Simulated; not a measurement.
# The substitutional impurity Mo_B in BP (F-43m) at charge 0, part 2 of 2

Aim: the structure, spin and electronic states of Mo_B in BP (F-43m) with charge 0. The model is a cell of 54 host atoms with 1 B taken out and 1 Mo put in.

Plane-wave PAW DFT, r2SCAN; relaxation and single points of a defect supercell.

So far: Set-up; Relaxing the atoms, r2SCAN.

## 3. Single point on the relaxed structure

Level of this step: plane-wave PAW DFT, r2SCAN; single point of a neutral defect supercell on the structure relaxed with r2SCAN; PAW set soft_1.

This run also reports how far each state near the gap is spread, and the spin density at the nuclei.

File q0_M3.point/input.yaml:

```yaml
crystal:
  checkpoint: "../q0_M3.relax.run"
  host: checkpoint
basis:
  ecutwfc: 500
  xc_grid: 2
hamiltonian:
  xc: r2scan
  pseudopotentials: { kind: paw, paw: { folder: soft_1 } }
kpoints:
  mp_grid: { grid: [2, 2, 2], shift: [0.5, 0.5, 0.5] }
magnetization:
  spin_polarized: true
  initial_magnetization: 3
  spin_locking: { lock_magnetization: hard }
scf:
  occupations: { method: fixed }
  max_iter: 100
output:
  forces: true
  eigenvalues: true
  charged_corrections:
    epsilon: 9.31
    static_epsilon: 9.42
    defect_position: [0.666667, 0.333333, 0.666667]
  eigenstates: { localisation: true }
  populations: true
  efg: {}
  band_densities: [{ bands: [v1, v1] }, { bands: [c1, c1] }]
  write_density: true
  write_potential: true
  volumetric_format: npy
checkpoint:
  read: "../q0_M3.relax.run"
  write: "../q0_M3.point.run"
  compress: false
  write_wavefunctions: false
  write_every: 100000
```

Run with:

```console
$ dft run input.yaml --threads 4 --pin off --max-ram 7536MiB --backend cpu --events-out ev --progress --plain --runs-dir out
```

Numbers of over 12 decimals in the logs are rounded to 6 here.

Output:

```text
[...]
crystal.checkpoint: the structure is that of <dir>, a `relax` run, at its step 6: its result, under r2scan at a charge of 0 e; 54 atoms read, 1 with a starting moment; crystal.structure_sha256 for this input is
Mo: output.efg is read without spin–orbit coupling, which moves field gradients at and beside such atoms by some per cent and up to a factor of two; PAW files take it under magnetization.noncollinear and magnetization.spin_orbit
[...]
Crystal: 54 atoms, lattice volume = 630.129 Å³
Basis set: ecut = 500 eV, 16049 PW (Γ), exchange–correlation on 144×144×144 points (8 copies of the dense FFT grid, shifted against one another)
Bands: 169, of which v1, the nominal top of the filled ones, is band 114 counted from 1 (113 counted from 0)
Symmetry: 1 space group operations
[...]
k-points: 4 of 8 (time reversal used)
[...]
Stability of the state it starts from, as read at its close in the collinear treatment: not read, because the mixer in use, unlike msr1, does not test its closes by its own steps (another_mixer); its run was given moments
Starting moments: Σ|m| = 3 μB on 1 of 54 sites; this step starts from the density that it was given
[...]
SCF iter   1: F=—  HF=-29555.718399 eV  |F-HF|=—  |Δ(HF+E_count)|=         —  Δρ=1.02e-6 (↑1.02e-6 ↓9.71e-7)  dr2=1.48e-8  dr2_τ=2.46e-10  dr2_m=5.84e-11  M=3.000 μB ∫|m|=3.148 μB  β_m=1.20  ethr=2.06e-11  ⟨swp⟩=3.5  Hψ=3180  notcnv=0
[...]
SCF iter   2: F=-29555.718399 eV  HF=-29555.718399 eV  |F-HF|=6.42e-9  |Δ(HF+E_count)|=   5.37e-9  Δρ=7.60e-7 (↑7.60e-7 ↓7.43e-7)  dr2=8.68e-9  dr2_τ=1.35e-10  dr2_m=6.61e-12  M=3.000 μB ∫|m|=3.148 μB  ethr=6.51e-12  ⟨swp⟩=8.1  Hψ=5983  notcnv=0
SCF 1 converged in 2 iterations: F = -29555.718399 eV  dr2 = 8.68e-9
[...]
this state was not tested for a lower state beside it, because the mixer in use, unlike msr1, does not test its closes by its own steps (another_mixer; see scf.mixing.algorithm and scf.lower_state_search)
SCF converged after 2 iterations
Magnetization: 3.0000 μB (115.0000 up, 112.0000 down)
Absolute magnetization: 3.1513 μB (∫|ρ↑−ρ↓|, with the PAW one-centre terms)
[...]
Per-site moments (μB) at R_I (Å): [(0.000290397, 0.808985), (0.013277, 0.797111), (0.00136114, 0.808993), [... 51 left out ...]
Free energy (F): -29555.718399 eV
[...]
Internal energy: -29555.718399 eV  (E = F + TS)
E sigma→0 (E₀):  -29555.718399 eV
Fermi energy:    11.003012 (↑ 11.361408, ↓ 9.260258) eV
[...]
--- Forces (eV/Å), atoms counted from 1 ---
  atom   1  B     -0.00173412    -0.00051621    -0.00225440
  atom   2  P      0.00293654    -0.00407072    -0.00096230
  [... 19 atoms left out ...]
  atom  22  P     -0.00751895    -0.00257886    -0.00138232
  [... 1 atom left out ...]
  atom  24  P      0.00215688    -0.00161408    -0.00765827
  atom  25  B     -0.00220289    -0.00279107     0.00404005
  [... 2 atoms left out ...]
  atom  28  P     -0.00152111    -0.00806758     0.00336915
  atom  29  B      0.00124858    -0.00352577    -0.00345887
  [... 5 atoms left out ...]
  atom  35  B      0.00064987     0.00013923    -0.00009975
  [... 4 atoms left out ...]
  atom  40  P     -0.00673714    -0.00270479     0.00099754
  [... 4 atoms left out ...]
  atom  45  B      0.00009754    -0.00071252    -0.00393176
  [... 1 atom left out ...]
  atom  47  Mo     0.01662254     0.01705376     0.00760663
  [... 3 atoms left out ...]
  atom  51  B     -0.00087844     0.00053192    -0.00202129
  [... 3 atoms left out ...]
  max |Σ_I F_I| component: 3.60e-3 eV/Å
--- PAW observables at the nuclei: V_zz in 10²¹ V/m², potentials from the cell's mean, atoms counted from 1 ---
  [... 42 lines on atoms farther from the defect left out ...]
  atom  22  P  V_zz =    -3.865632   η = 0.0045   by run symmetry: allowed
            electrostatic potential = -1496.305481 V   contact ρ = 16084.226042 e/Å³   contact ρ_s (e/Å³): all electrons -0.347906, valence -0.303804
  [... 2 lines on atoms farther from the defect left out ...]
  atom  24  P  V_zz =    -4.520593   η = 0.1216   by run symmetry: allowed
[...]
atom  25  B  V_zz =    -0.122927   η = 0.9338   by run symmetry: allowed
[...]
atom  28  P  V_zz =    -4.539823   η = 0.1200   by run symmetry: allowed
[...]
atom  29  B  V_zz =    +0.087638   η = 0.7651   by run symmetry: allowed
[...]
atom  35  B  V_zz =    -0.122330   η = 0.9618   by run symmetry: allowed
[...]
atom  40  P  V_zz =    -4.541153   η = 0.1195   by run symmetry: allowed
[...]
atom  45  B  V_zz =    +0.088709   η = 0.7335   by run symmetry: allowed
[...]
atom  47  Mo V_zz =    +4.430578   η = 0.0360   by run symmetry: allowed
[...]
atom  51  B  V_zz =    -0.122683   η = 0.9606   by run symmetry: allowed
[...]
--- Band table (eV; the first three rows and the last of 8) ---
[...]
[... further k-points left out ...]
--- Löwdin populations: 54 sites ---
  site symbol       q [e]    m [muB]
     0      B      3.6366     0.0018
     1      P      4.2720     0.0340
  [... 19 atoms left out ...]
    21      P      4.4448    -0.0223
  [... 1 atom left out ...]
    23      P      4.4609    -0.0002
    24      B      3.6626     0.0415
  [... 2 atoms left out ...]
    27      P      4.4609     0.0006
    28      B      3.6603     0.0434
  [... 5 atoms left out ...]
    34      B      3.6627     0.0413
  [... 4 atoms left out ...]
    39      P      4.4608     0.0008
  [... 4 atoms left out ...]
    44      B      3.6602     0.0436
  [... 1 atom left out ...]
    46     Mo     13.7183     2.0739
  [... 3 atoms left out ...]
    50      B      3.6626     0.0415
  [... 3 atoms left out ...]
  spilling = 0.008595 (of n_electrons = 227.000000)
--- Band densities, each state counted as filled ---
  window                                       electrons  max residual (eV)  cut levels
  bands: [v1, v1]                    1.000000 + 1.000000             2.3e-5           1
  bands: [c1, c1]                    1.000000 + 1.000000             2.3e-5           0
```

Elapsed: 68 s, on 4 threads of Arm Neoverse V1, shared host; peak memory 3.1 GiB; 4.4 min of CPU time.

States next to the filling edge at the first k-point, on the run's own zero (eigenstates.tsv). The participation number counts the atoms that a state is spread over, of 54; bands count from 0.

| spin | band | energy (eV) | occupation | participation | largest share on | share |
| --- | --- | --- | --- | --- | --- | --- |
| down | 106 | 8.112 | 1.00 | 24.4 | Mo47 | 0.12 |
| down | 107 | 8.517 | 1.00 | 34.6 | Mo47 | 0.10 |
| down | 108 | 8.520 | 1.00 | 34.3 | Mo47 | 0.10 |
| down | 109 | 8.634 | 1.00 | 37.3 | Mo47 | 0.10 |
| down | 110 | 9.260 | 1.00 | 48.3 | Mo47 | 0.05 |
| down | 111 | 9.260 | 1.00 | 48.2 | Mo47 | 0.05 |
| down | 112 | 10.645 | 0.00 | 4.1 | Mo47 | 0.48 |
| down | 113 | 10.646 | 0.00 | 4.1 | Mo47 | 0.48 |
| down | 114 | 11.516 | 0.00 | 45.2 | P22 | 0.05 |
| down | 115 | 11.639 | 0.00 | 45.9 | Mo47 | 0.05 |
| down | 116 | 11.639 | 0.00 | 45.9 | Mo47 | 0.05 |
| up | 109 | 8.530 | 1.00 | 48.0 | Mo47 | 0.06 |
| up | 110 | 8.914 | 1.00 | 4.2 | Mo47 | 0.48 |
| up | 111 | 8.915 | 1.00 | 4.2 | Mo47 | 0.48 |
| up | 112 | 9.197 | 1.00 | 46.5 | Mo47 | 0.05 |
| up | 113 | 9.197 | 1.00 | 46.5 | Mo47 | 0.05 |
| up | 114 | 11.361 | 1.00 | 26.4 | Mo47 | 0.12 |
| up | 115 | 11.538 | 0.00 | 47.5 | P44 | 0.03 |
| up | 116 | 11.539 | 0.00 | 47.6 | P12 | 0.03 |
| up | 117 | 11.700 | 0.00 | 42.0 | Mo47 | 0.07 |
| up | 118 | 11.822 | 0.00 | 45.2 | P46 | 0.03 |
| up | 119 | 11.823 | 0.00 | 45.2 | P30 | 0.03 |

Under r2SCAN at the first k-point of a 2×2×2 shifted mesh, the highest filled state is spin up, spread over 26 of 54 atoms, and the lowest empty one, 0.72 eV below it, is spin down, spread over 4 of 54 atoms.

Löwdin populations of the atoms near the centre, and their excess over far atoms of the same element, which can also hold differences between inequivalent host sites (the log counts sites from 0):

| atom | distance from the centre (Å) | electrons | excess |
| --- | --- | --- | --- |
| Mo47 | 0.04 | 13.718 | - |
| P22 | 2.22 | 4.445 | 0.160 |
| P28 | 2.25 | 4.461 | 0.176 |
| P24 | 2.26 | 4.461 | 0.176 |
| P40 | 2.27 | 4.461 | 0.176 |
| B29 | 3.24 | 3.660 | 0.022 |
| B35 | 3.24 | 3.663 | 0.025 |
| B51 | 3.24 | 3.663 | 0.024 |

The largest moments in the atoms' spheres: Mo47 1.18, B45 0.02, B41 0.02, B29 0.02, B43 0.02, B53 0.02 μB.

Isotropic hyperfine couplings from the contact spin densities (Fermi contact term with core polarisation, no dipolar part), the largest:

| atom | isotope | distance from the centre (Å) | contact spin density (e/Å³) | A (MHz) |
| --- | --- | --- | --- | --- |
| P16 | 31P | 4.93 | 0.663 | 59.3 |
| P2 | 31P | 4.94 | 0.659 | 59.0 |
| P32 | 31P | 4.94 | 0.659 | 58.9 |
| P24 | 31P | 2.26 | -0.373 | -33.4 |
| P28 | 31P | 2.25 | -0.370 | -33.1 |
| P40 | 31P | 2.27 | -0.369 | -33.1 |
| P22 | 31P | 2.22 | -0.348 | -31.1 |
| P4 | 31P | 4.93 | 0.339 | 30.3 |
| P34 | 31P | 4.94 | 0.339 | 30.3 |
| P20 | 31P | 4.94 | 0.338 | 30.2 |

Spin density in the ac plane at fractional y = 0.333, through the centre, with atoms of B and Mo within 0.45 Å of it.

Ten even steps from '0' (-0.01 e/Å³) to '9' (0.42 e/Å³), each cell a mean:
```
000000000000000000000000000
000000000000000000000000000
000000000000000000000000000
000000000000000000000000000
000000000000001111100000000
000000000000001345310000000
000000000000001378742000000
000000000000001369984100000
000000000000000136896200000
000000000000000013565200000
000000000000000001232100000
000000000000000000011100000
000000000000000000000000000
000000000000000000000000000
000000000000000000000000000
000000000000000000000000000
000000000000000000000000000
000000000000000000000000000
000000000000000000000000000
000000000000000000000000000
000000000000000000000000000
000000000000000000000000000
000000000000000000000000000
000000000000000000000000000
```
Columns run along a (9.6 Å), rows up along c (9.6 Å). Atoms in or near the plane, at fractional coordinates: B at (0.00, 0.00), B at (0.00, 0.33), B at (0.00, 0.67), B at (0.33, 0.00), B at (0.33, 0.33), B at (0.33, 0.67), B at (0.67, 0.00), B at (0.67, 0.33), Mo at (0.67, 0.67).

Valence density in the ac plane at fractional y = 0.333, through the centre, with atoms of B and Mo within 0.45 Å of it. It is the smooth field of the valence electrons, not physical close to the nuclei.

Ten steps, logarithmic in the rise over the least value, from '0' (0.1 e/Å³) to '9' (6.8 e/Å³), each cell a mean:
```
455444455455444455455444445
444444444444444444444444444
333344444333344443333344444
311234444311123443211234444
310013444310013454310013444
421002444320012577631002345
432112345432113689974112345
444333444443323589997322344
455444455454434468998543445
444444455444444456887544444
433344444333444444455444444
321234444321234443222233444
321013444310123444210012444
431002344420012444320002344
442112345432112345432112345
444323344444323444444323344
455444445445444455445444445
444544444444444455444444444
333444444333344444333344444
321234444311234444321234444
310013454310013454310013444
320002455421012355420002344
432112345442222345442112345
444323444444333444444323344
```
Columns run along a (9.6 Å), rows up along c (9.6 Å). Atoms in or near the plane, at fractional coordinates: B at (0.00, 0.00), B at (0.00, 0.33), B at (0.00, 0.67), B at (0.33, 0.00), B at (0.33, 0.33), B at (0.33, 0.67), B at (0.67, 0.00), B at (0.67, 0.33), Mo at (0.67, 0.67).

Electrostatic potential energy in the ac plane at fractional y = 0.333, through the centre, with atoms of B and Mo within 0.45 Å of it. With pseudopotentials it is smooth inside the atoms' cores, unlike the true potential.

Ten even steps from '0' (-33 eV) to '9' (12 eV), each cell a mean:
```
016877872016866773015877872
557863477657864578657863477
889873247999986578999873247
999986457999998788999986447
999999878999999877899999878
899999877899998522479999877
379999841379998400027999851
027999830038998500002799850
015877762016888730000688873
546863467557866774101687677
888873247888864478756787547
899986447999985468999998656
899999878999998778999999877
899999877899999877899999987
479999842379999842479999852
027999840028999840038999850
005877773016877772016877772
546863477547863467546863477
888873247889873247888873247
999986447999986447999986447
999999878999999878999999878
899999877899999877899999877
379999831379999841379999841
027999830028888840027999840
```
Columns run along a (9.6 Å; values clipped at the 3rd and 97th percentile), rows up along c (9.6 Å). Atoms in or near the plane, at fractional coordinates: B at (0.00, 0.00), B at (0.00, 0.33), B at (0.00, 0.67), B at (0.33, 0.00), B at (0.33, 0.33), B at (0.33, 0.67), B at (0.67, 0.00), B at (0.67, 0.33), Mo at (0.67, 0.67).

From the caveats of place-levels on the r2SCAN run of this state at a 2×2×2 shifted mesh, each cut to its opening words:

- charge 0 (3 μB): its moments are held at its close (magnetization.spin_locking), by a field of 0.358 eV a Bohr magneton, and its energy and levels are of the state that this [...]
- charge 0 (3 μB): flagged: stability check not made

## 4. Outcome

| Quantity | Value |
| --- | --- |
| charge | 0 |
| total moment | 3.00 μB, locked in the input |
| energy over the lowest state of this charge, uncorrected | 0.68 eV |
| energy gained in the first finished relaxation of this state as set up | 6.75 eV, from the randomly displaced start |
| largest displacement from the ideal sites | 0.30 Å |
| neighbours of Mo47 | P 2.25, P 2.25, P 2.25, P 2.25, B 3.22, B 3.22, B 3.22, B 3.25, B 3.25, B 3.25, B 3.25, B 3.25, B 3.25, B 3.27 Å |
| move of Mo47 off its site | 0.04 Å |
| highest filled state at the first k-point | spin up, spread over 26 of 54 atoms |
| lowest empty state at the first k-point | 0.72 eV below it, spin down, spread over 4 of 54 atoms |

At charge 0 the cell relaxes by 6.75 eV from its start (a figure that depends in part on that start) in its first finished relaxation; after the last one (r2SCAN) atoms stand up to 0.30 Å from the ideal sites; at the first k-point the highest filled state is spread over 26 of 54 atoms and the lowest empty one lies 0.72 eV below it. place-levels (r2SCAN) holds charge 0 at 1 μB (lowest) and 3 μB (0.68 eV over the lowest), and puts (+1/0) at 0.51 eV and (0/−1) at 1.23 eV above the valence top, with a gap of 1.41 eV. Another run of this charge, with another spin or start, lies 0.68 eV lower under r2SCAN at a 2×2×2 shifted mesh, so this is not the ground state. The energy fell by 6.747 eV from the randomly displaced start; against the sites as typed, P40 ends farthest off, by 0.30 Å, once the mean shift is taken out. Keep in mind: r2SCAN makes the gap too small and tends to spread out bound carriers.

[Logs are printed without paths, hosts, clocks, repeated set-up lines and the standing remarks that a program may print on its own settings, such as how far it seeks lower states.]

[Hosts, paths, dates, database ids (printed as entryN), source tags and the programs' standing remarks are cut or masked in the printed files.]

[A defect's name tells the site on which it was built; relaxed atoms can leave that site.]

[For some hosts the program warned that the k-mesh of the response run may be too coarse for force constants and the static dielectric constant; such warnings are not shown here.]
